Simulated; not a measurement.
# Bands by layer and vacuum level of the (001) face of hcp Re (6-atom slab), part 3 of 3

How far below the vacuum do the levels of the (001) face of hcp Re (6-atom slab) lie, and where along the normal do they sit? Spin–orbit coupling is left out of the bands unless a step names it.

DFT, PBEsol, plane-wave PAW, default files, scalar-relativistic.

So far, work function, upper face (eV): step 2 (relaxation) 5.00; step 3 (bands by layer) 5.01.

**4. Core levels by total-energy differences**

System of this step: Re. The cell holds 24 atoms: 24 Re. Its edges and angles: a = 5.522 Å, b = 5.522 Å, c = 25.145 Å, α = 90.0°, β = 90.0°, γ = 120.0°. It derives from Re. How the cell was made: stoichiometric; both faces alike. Regions: L1, 4 atoms (4 Re); L2, 4 atoms (4 Re); L3, 4 atoms (4 Re); mid, 4 atoms (4 Re); rest, 8 atoms (8 Re). Vacuum lies along c.

Core levels are what XPS measures. Each chosen atom gets a core hole in a self-consistent pass of its own, in a cell repeated 2×2×1 to part the hole from its images.

The input, input.yaml:

```yaml
crystal:
  lattice:
    - [5.5216, 0.0, 0.0]
    - [-2.7608, 4.7818458696, 0.0]
    - [0.0, 0.0, 25.1455]
  atoms:
    - { symbol: Re_h, position: [0.1666666667, 0.3333333333, 0.7178617593] }
    - { symbol: Re, position: [0.1666666667, 0.8333333333, 0.7178617593] }
    - { symbol: Re, position: [0.6666666667, 0.3333333333, 0.7178617593] }
    - { symbol: Re, position: [0.6666666667, 0.8333333333, 0.7178617593] }
    - { symbol: Re_h, position: [0.3333333333, 0.1666666667, 0.6350103036] }
    - { symbol: Re, position: [0.3333333333, 0.6666666667, 0.6350103036] }
    - { symbol: Re, position: [0.8333333333, 0.1666666667, 0.6350103036] }
    - { symbol: Re, position: [0.8333333333, 0.6666666667, 0.6350103036] }
    - { symbol: Re_h, position: [0.1666666667, 0.3333333333, 0.544324034] }
    - { symbol: Re, position: [0.1666666667, 0.8333333333, 0.544324034] }
    - { symbol: Re, position: [0.6666666667, 0.3333333333, 0.544324034] }
    - { symbol: Re, position: [0.6666666667, 0.8333333333, 0.544324034] }
    - { symbol: Re_h, position: [0.3333333333, 0.1666666667, 0.455675966] }
    - { symbol: Re, position: [0.3333333333, 0.6666666667, 0.455675966] }
    - { symbol: Re, position: [0.8333333333, 0.1666666667, 0.455675966] }
    - { symbol: Re, position: [0.8333333333, 0.6666666667, 0.455675966] }
    - { symbol: Re, position: [0.1666666667, 0.3333333333, 0.3649896964] }
    - { symbol: Re, position: [0.1666666667, 0.8333333333, 0.3649896964] }
    - { symbol: Re, position: [0.6666666667, 0.3333333333, 0.3649896964] }
    - { symbol: Re, position: [0.6666666667, 0.8333333333, 0.3649896964] }
    - { symbol: Re, position: [0.3333333333, 0.1666666667, 0.2821382407] }
    - { symbol: Re, position: [0.3333333333, 0.6666666667, 0.2821382407] }
    - { symbol: Re, position: [0.8333333333, 0.1666666667, 0.2821382407] }
    - { symbol: Re, position: [0.8333333333, 0.6666666667, 0.2821382407] }
kpoints:
  mp_grid: { grid: [12, 12, 1] }
scf:
  occupations: { method: fermi_dirac, width: 0.05 }
  n_extra_bands: 8
hamiltonian:
  xc: pbesol
  pseudopotentials: { kind: paw }
output:
  forces: true
  write_potential: true
  volumetric_format: []
  core_levels:
    shells: { Re_h: "4f" }
    counted_from: fermi_level
    add_spin: always
```

On the command line:

```console
$ dft run input.yaml --threads 4 --pin off --max-ram 8192MiB --backend cpu --events-out ev --progress --plain --runs-dir out
```

Numbers of over 12 decimals in the logs are rounded to 6 here.

Output:

```text
scf.n_extra_bands = 8 over 180 filled bands (N_el = 360.0): the run solves 188 bands
Engine: dft, x86_64-unknown-linux-gnu
Pseudopotentials: kind: paw
Pseudopotential: Re, paw, valence charge 15, recommended cutoff 420 eV (normal), Re.paw
Functional definition: PBEsol
  exchange = pbesol_x
  correlation = pbesol_c
Crystal: 24 atoms, lattice volume = 663.928 Å³
Basis set: ecut = 420 eV, 12979 PW (Γ), exchange–correlation on 80×80×360 points (8 copies of the dense FFT grid, shifted against one another)
Bands: 188, of which v1, the nominal top of the filled ones, is band 180 counted from 1 (179 counted from 0)
Symmetry: 2 space group operations
Space group: Cm (ITA 8), of the structure as read, at distance tolerance 8.7e-5 Å
k-points: 43 of 144 (time reversal used)
Non-local potential: Re, projectors of the file, l = 0: 3, l = 1: 2, l = 2: 2, l = 3: 1
PAW form: soft (Blöchl's): semilocal exchange-correlation on the pseudo side does not see the compensation charge
PAW frozen core: Re, regenerated for the run's functional, and the local potential with it (the file was generated under x = pbe(κ = 0.804, μ = 0.219515), c = pbe(β = 0.066725))
PAW one-centre angular grid: Re, 590 points (default); XC on 64 Gauss nodes
Initial density: superposition of atomic densities (neutral atoms: chi_scale 0, normalization atom), corrected by the library's trained network
Initial wavefunctions: pseudopotential atomic-orbital guess
Functional: x = pbesol(κ = 0.804, μ = 0.123457), c = pbesol(β = 0.046)
SCF iter   1: F=—  HF=-257684.306236 eV  |F-HF|=—  |Δ(HF+E_count)|=         —  Δρ=1.11e-2  dr2=7.95e0  ethr=1.77e-3  ⟨swp⟩=8.9  Hψ=41312  notcnv=0
preconditioner: auto → LDOS  [metal: Δε(μ)=0.013 eV  Ē_g=3.651 eV  σ=0.050 eV  W_gap=0.06  n_scr=162 (ndim 8)  ℏωp=18.7 eV  f_vac=0.417  D(μ)=17.14/eV (n_scr^D=94)  β→1.0]
SCF iter   2: F=—  HF=-257684.136950 eV  |F-HF|=—  |Δ(HF+E_count)|=   1.69e-1  Δρ=5.15e-3  dr2=8.77e-1  ethr=1.77e-3  ⟨swp⟩=2.0  Hψ=12582  notcnv=0
SCF iter   3: F=—  HF=-257684.051538 eV  |F-HF|=—  |Δ(HF+E_count)|=   8.54e-2  Δρ=2.09e-3  dr2=1.21e-1  ethr=2.43e-4  ⟨swp⟩=2.8  Hψ=13611  notcnv=0
SCF iter   4: F=—  HF=-257684.028627 eV  |F-HF|=—  |Δ(HF+E_count)|=   2.29e-2  Δρ=3.37e-4  dr2=7.84e-4  ethr=3.37e-5  ⟨swp⟩=2.8  Hψ=14689  notcnv=0
SCF iter   5: F=—  HF=-257684.028707 eV  |F-HF|=—  |Δ(HF+E_count)|=   7.97e-5  Δρ=1.17e-4  dr2=2.26e-4  ethr=2.18e-7  ⟨swp⟩=3.0  Hψ=17809  notcnv=0
SCF iter   6: F=—  HF=-257684.028592 eV  |F-HF|=—  |Δ(HF+E_count)|=   1.15e-4  Δρ=3.74e-5  dr2=3.03e-5  ethr=6.28e-8  ⟨swp⟩=2.3  Hψ=12835  notcnv=0
SCF iter   7: F=—  HF=-257684.029598 eV  |F-HF|=—  |Δ(HF+E_count)|=   1.01e-3  Δρ=1.21e-5  dr2=1.71e-6  ethr=8.42e-9  ⟨swp⟩=3.0  Hψ=15007  notcnv=0
SCF iter   8: F=—  HF=-257684.029598 eV  |F-HF|=—  |Δ(HF+E_count)|=   3.57e-7  Δρ=3.45e-6  dr2=1.20e-7  ethr=4.76e-10  ⟨swp⟩=2.5  Hψ=13127  notcnv=0
SCF iter   9: F=-257684.029598 eV  HF=-257684.029598 eV  |F-HF|=9.08e-9  |Δ(HF+E_count)|=   1.20e-7  Δρ=8.44e-7  dr2=1.29e-8  ethr=2.78e-11  ⟨swp⟩=12.5  Hψ=70932  notcnv=0
SCF 1 converged in 9 iterations: F = -257684.029598 eV  dr2 = 1.29e-8
[...]
WARN: The output density's exchange-correlation potential varies sharply where the density is thin. Do not read a vacuum level from v_tot or v_xc, or from such a field of the output density. On a cell that repeats whose density bears no net charge and no dipole along the vacuum's axis use v_es (v_loc + v_h of the components); under efield.dipole_correction with no amplitude use v_es + v_field, which holds any externa [...]
── core hole 1/4: 4f of Re_h 0 ──
── 4f of Re_h 0: 40.957 eV over the cell without the hole, in 13 iterations ──
── core hole 2/4: 4f of Re_h 4 ──
── 4f of Re_h 4: 41.076 eV over the cell without the hole, in 12 iterations ──
── core hole 3/4: 4f of Re_h 8 ──
── 4f of Re_h 8: 41.043 eV over the cell without the hole, in 13 iterations ──
── core hole 4/4: 4f of Re_h 12 ──
```

Elapsed: 30 min, on 4 threads of Intel Xeon at 2.80GHz (Skylake/Cascade Lake), shared host; peak memory 7.2 GiB.

The run was cut off at the time limit after its SCF loop had closed; no result of it is taken.

**5. Outcome**

| Item | Value |
| --- | --- |
| work function | 5.01 eV |
| states held at the top | -1.50 eV at Γ (49 % on each face); -1.54 eV at K (50 % on each face); -1.55 eV at K (48 % on each face); -1.58 eV at K (48 % on each face) |
| Re 5d centre of the filled part above −10 eV, from the plotted curve, layer 1 | -2.51 eV |
| Re 5d centre of the filled part above −10 eV, from the plotted curve, layer 3 | -2.88 eV |
| Re 5d centre of the filled part above −10 eV, from the plotted curve, middle | -2.88 eV |

In words: The Fermi level of the (001) face of hcp Re (6-atom slab) lies 5.01 eV below the vacuum. 5 levels of weight over 0.3 between −3.0 and 1.1 eV at the labelled points keep to the outer layers (over 36 % in the top region, under 6 % in the middle), as surface states do (in so thin a slab a quantum-well level with a node in the middle can look the same); of these the nearest to the zero is at -1.50 eV (Γ). At 21.2 eV the valence spectrum has its highest listed peaks within 10.8 eV at 1.2 eV (Re 5d), 3.6 eV (Re 5d) and 5.1 eV (Re 5d). At 1486.7 eV the valence spectrum has its highest listed peaks within 11 eV at 1.2 eV (Re 5d), 3.6 eV (Re 5d) and 5.1 eV (Re 5d). The shell named is the one with most of the intensity, cross sections included, not always the one with most states there. Small or evenly spaced maxima in the DOS and spectra can be ripples of the k-mesh or the slab's few quantum-well levels. Spin–orbit coupling is left out, which matters for the heavy atoms here. The slab's own atoms span 11.0 Å, so bulk bands appear as a few quantum-well levels, and states of the two faces can mix.

[Logs are printed without paths, hosts, clocks, repeated set-up lines and the standing remarks that a program may print on its own settings, such as how far it seeks lower states.]

[Hosts, paths, dates, database ids (printed as entryN), source tags and the programs' standing remarks are cut or masked in the printed files.]

[Maps of the electrostatic potential energy from the program leave out the sawtooth potential of an applied field or a dipole correction, so their vacuum need not be flat; work functions include it.]
